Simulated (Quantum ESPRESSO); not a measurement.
# MnSb: orders under volume

Wanted: the trend of the moments of MnSb with volume.

Main program and level: Quantum ESPRESSO 7.5; PBEsol; plane waves with GBRV 1.5 PBEsol potentials, no spin-orbit coupling.

This is a report of a sequence of runs, with most program output left out.

The database entry behind the starting cell differs from later determinations by our own check (a about 0.5 % long), so it need not match the best structure at ambient conditions.

## Step 1: The structure

It takes space group P6_3/mmc (No. 194, hexagonal). Conventional cell: a = 4.150 Å, b = 4.150 Å, c = 5.780 Å, α = 90.00°, β = 90.00°, γ = 120.00°. Nearest to Mn lie 6 Sb at 2.80 Å and 2 Mn at 2.89 Å. Sb has 6 Mn at 2.80 Å nearest. Farther neighbours are not listed.

The cell comes from the Crystallography Open Database.

## Step 2: Volume 0.94, ferro ++

All lengths scale alike; the factor is that of the volume. Atoms keep their fractional places. Seeded atoms are those given a starting moment.

pw.in

```
&CONTROL
  calculation = 'scf'
  prefix = 'pwscf'
  outdir = './tmp'
  pseudo_dir = './pseudo'
  disk_io = 'nowf'
  tprnfor = .true.
  tstress = .true.
/
&SYSTEM
  ibrav = 0
  nat = 4
  ntyp = 2
  ecutwfc = 40
  ecutrho = 280
  nbnd = 43
  occupations = 'smearing'
  smearing = 'fd'
  degauss = 0.00999582
  nspin = 2
  starting_magnetization(1) = 0.2333
  starting_magnetization(2) = 0
/
&ELECTRONS
  conv_thr = 8d-09
  electron_maxstep = 150
  mixing_beta = 0.3
/
ATOMIC_SPECIES
Mn     54.9380 mn_pbesol_v1.5.uspp.F.UPF
Sb    121.7600 sb_pbesol_v1.4.uspp.F.UPF
CELL_PARAMETERS angstrom
   4.0652823512    0.0000000000    0.0000000000
  -2.0326411756    3.5206377897    0.0000000000
   0.0000000000    0.0000000000    5.6620077084
ATOMIC_POSITIONS crystal
Mn      0.0000000000    0.0000000000    0.0000000000
Mn      0.0000000000    0.0000000000    0.5000000000
Sb      0.3333333333    0.6666666667    0.2500000000
Sb      0.6666666667    0.3333333333    0.7500000000
K_POINTS automatic
8 8 8 0 0 0
```

The run is started by

```console
$ OMP_NUM_THREADS=1 mpirun -n 2 pw.x -nk 2 -in pw.in > pw.out
```

The job ended after 85 s (2 MPI ranks of Intel Xeon 6975P-C (Granite Rapids), shared host; peak memory 0.45 GiB).

Spin moment in the atom's sphere by atom:

```
atom  spin moment in the atom's sphere (μB)
 Mn1                                   3.20
 Mn2                                   3.20
 Sb3                                  -0.11
 Sb4                                  -0.11
```

Numbers from this step:

```
smearing term TS       : 0.1637 eV
pressure               : -4.094 GPa
magnetization          : 6.294 μB
absolute magnetization : 7.078 μB
final state            : ferromagnetic
```

## Step 3: Volume 0.94, antiferro +-

Changes to pw.in since step 2:

```diff
@@ -12,6 +12,6 @@
   nat = 4
-  ntyp = 2
+  ntyp = 3
   ecutwfc = 40
   ecutrho = 280
-  nbnd = 43
+  nbnd = 39
   occupations = 'smearing'
@@ -21,3 +21,4 @@
   starting_magnetization(1) = 0.2333
-  starting_magnetization(2) = 0
+  starting_magnetization(2) = -0.2333
+  starting_magnetization(3) = 0
 /
@@ -29,3 +30,4 @@
 ATOMIC_SPECIES
-Mn     54.9380 mn_pbesol_v1.5.uspp.F.UPF
+Mn1    54.9380 mn_pbesol_v1.5.uspp.F.UPF
+Mn2    54.9380 mn_pbesol_v1.5.uspp.F.UPF
 Sb    121.7600 sb_pbesol_v1.4.uspp.F.UPF
@@ -36,4 +38,4 @@
 ATOMIC_POSITIONS crystal
-Mn      0.0000000000    0.0000000000    0.0000000000
-Mn      0.0000000000    0.0000000000    0.5000000000
+Mn1     0.0000000000    0.0000000000    0.0000000000
+Mn2     0.0000000000    0.0000000000    0.5000000000
 Sb      0.3333333333    0.6666666667    0.2500000000
```

Wall time 2.2 min (2 MPI ranks); peak memory 0.48 GiB; 4.4 min of CPU time.

Spin moment in the atom's sphere by atom:

```
atom  spin moment in the atom's sphere (μB)
 Mn1                                   3.12
 Mn2                                  -3.12
 Sb3                                   0.00
 Sb4                                   0.00
```

Numbers from this step:

| Property | Result |
| --- | --- |
| smearing term TS | 0.2323 eV |
| pressure | -4.551 GPa |
| magnetization | 0 μB |
| absolute magnetization | 6.79 μB |
| final state | antiferromagnetic |

## Step 4: Volume 0.94, no spin polarisation

pw.in

```
&CONTROL
  calculation = 'scf'
  prefix = 'pwscf'
  outdir = './tmp'
  pseudo_dir = './pseudo'
  disk_io = 'nowf'
  tprnfor = .true.
  tstress = .true.
/
&SYSTEM
  ibrav = 0
  nat = 4
  ntyp = 2
  ecutwfc = 40
  ecutrho = 280
  nbnd = 39
  occupations = 'smearing'
  smearing = 'fd'
  degauss = 0.00999582
/
&ELECTRONS
  conv_thr = 8d-09
  electron_maxstep = 150
  mixing_beta = 0.3
/
ATOMIC_SPECIES
Mn     54.9380 mn_pbesol_v1.5.uspp.F.UPF
Sb    121.7600 sb_pbesol_v1.4.uspp.F.UPF
CELL_PARAMETERS angstrom
   4.0652823512    0.0000000000    0.0000000000
  -2.0326411756    3.5206377897    0.0000000000
   0.0000000000    0.0000000000    5.6620077084
ATOMIC_POSITIONS crystal
Mn      0.0000000000    0.0000000000    0.0000000000
Mn      0.0000000000    0.0000000000    0.5000000000
Sb      0.3333333333    0.6666666667    0.2500000000
Sb      0.6666666667    0.3333333333    0.7500000000
K_POINTS automatic
8 8 8 0 0 0
```

Run time: 42 s. Hardware: 2 MPI ranks; peak memory 0.31 GiB.

This step gave:

* smearing term TS: 0.5326 eV
* pressure: -16.30 GPa
* final state: non-magnetic (no spin polarisation)

## Step 5: Volume 1.1, ferro ++

Changes to pw.in since step 4:

```diff
@@ -15,3 +15,3 @@
   ecutrho = 280
-  nbnd = 39
+  nbnd = 43
   occupations = 'smearing'
@@ -19,2 +19,5 @@
   degauss = 0.00999582
+  nspin = 2
+  starting_magnetization(1) = 0.2333
+  starting_magnetization(2) = 0
 /
@@ -29,5 +32,5 @@
 CELL_PARAMETERS angstrom
-   4.0652823512    0.0000000000    0.0000000000
-  -2.0326411756    3.5206377897    0.0000000000
-   0.0000000000    0.0000000000    5.6620077084
+   4.2839624791    0.0000000000    0.0000000000
+  -2.1419812396    3.7100203358    0.0000000000
+   0.0000000000    0.0000000000    5.9665790673
 ATOMIC_POSITIONS crystal
```

Elapsed: 2.2 min, on 2 MPI ranks; peak memory 0.49 GiB.

This step gave:

- smearing term TS: 0.1359 eV
- pressure: -9.827 GPa
- magnetization: 7.198 μB
- absolute magnetization: 8.177 μB
- final state: ferromagnetic
- largest moment: 3.711 μB

## Step 6: What a mistake does

One input was spoiled on purpose, to see how the program answers.

Changes to pw.in since step 5:

```diff
@@ -13,3 +13,3 @@
   ntyp = 2
-  ecutwfc = 40
+  ecutwfc = 8
   ecutrho = 280
@@ -25,3 +25,3 @@
   conv_thr = 8d-09
-  electron_maxstep = 150
+  electron_maxstep = 50
   mixing_beta = 0.3
@@ -32,5 +32,5 @@
 CELL_PARAMETERS angstrom
-   4.2839624791    0.0000000000    0.0000000000
-  -2.1419812396    3.7100203358    0.0000000000
-   0.0000000000    0.0000000000    5.9665790673
+   4.1500000000    0.0000000000    0.0000000000
+  -2.0750000000    3.5940054257    0.0000000000
+   0.0000000000    0.0000000000    5.7800000000
 ATOMIC_POSITIONS crystal
```

Run time: 34 s. Hardware: 2 MPI ranks; peak memory 0.3 GiB; 68 s of CPU time.

The run converged, but its input is faulty, so its numbers are not to be trusted.

The fault in the input: a cutoff far too low.

Side by side:

```
                   quantity  this run  same start on sound input  difference
        largest moment (μB)  2.512e-4                     3.4283       -3.43
         magnetization (μB)         0                      6.704       -6.70
absolute magnetization (μB)         0                      7.559       -7.56
```

The two runs differ clearly in the largest moment: 2.5e-4 μB against 3.43 μB.

## Step 7: The series

The runs not shown differ from these in the moved quantity alone.

States, by row:

```
volume       ferro ++       antiferro +-  no spin polarisation
  0.94  ferromagnetic  antiferromagnetic          non-magnetic
  0.97  ferromagnetic  antiferromagnetic          non-magnetic
     1  ferromagnetic  antiferromagnetic          non-magnetic
  1.03  ferromagnetic  antiferromagnetic          non-magnetic
  1.06  ferromagnetic  antiferromagnetic          non-magnetic
   1.1  ferromagnetic  antiferromagnetic          non-magnetic
```

Largest site moment against volume:

```
volume (factor)  ferro ++ (μB)  antiferro +- (μB)
         0.9400           3.20               3.12
         0.9700           3.32               3.25
         1.0000           3.43               3.37
         1.0300           3.52               3.47
         1.0600           3.61               3.57
         1.1000           3.71               3.68
```

Energy less that of the parallel start against volume; values in meV a seeded atom:

```
volume (factor)  antiferro +-  no spin polarisation
         0.9400          90.0                   701
         0.9700          93.7                   800
         1.0000          97.0                   900
         1.0300          99.9                  1000
         1.0600           102                  1098
         1.1000           105                  1225
```

Table of energy over the lowest by volume; values in meV an atom:

```
volume (factor)  ferro ++  antiferro +-  no spin polarisation
         0.9400         0          45.0                   351
         0.9700      19.5          66.3                   420
         1.0000      44.5          92.9                   495
         1.0300      74.2           124                   574
         1.0600       108           159                   657
         1.1000       158           211                   771
```

## Step 8: Outcome

- moment, parallel start: 3.20 to 3.71 μB
- states met from these starts: antiferromagnetic and ferromagnetic

The moment of the parallel start goes from 3.20 μB at 0.94 to 3.71 μB at 1.1. The net moment of the cell goes from 6.29 to 7.20 μB. The radius of the spheres follows the nearest distance, so part of the change of the site moments is the spheres'. The largest moment of the start antiferro +- lies between 3.12 and 3.68 μB. The start antiferro +- lies over the parallel one at every finished point, by 90.0 to 105 meV a seeded atom. Energies are free energies at an electronic temperature of 1580 K, which lowers moments and differences where the moments are itinerant.

[Logs and program files are shortened in this print: banners, set-up blocks, solver, clock and traceback lines can be left out without a mark of their own.]

[Logs are printed without paths, hosts, clocks, repeated set-up lines and the standing remarks that a program may print on its own settings, such as how far it seeks lower states.]

[Hosts, paths, dates, database ids (printed as entryN), source tags and the programs' standing remarks are cut or masked in the printed files.]

[Where a cell is said to come from a database of computed structures, the database is the Materials Project.]
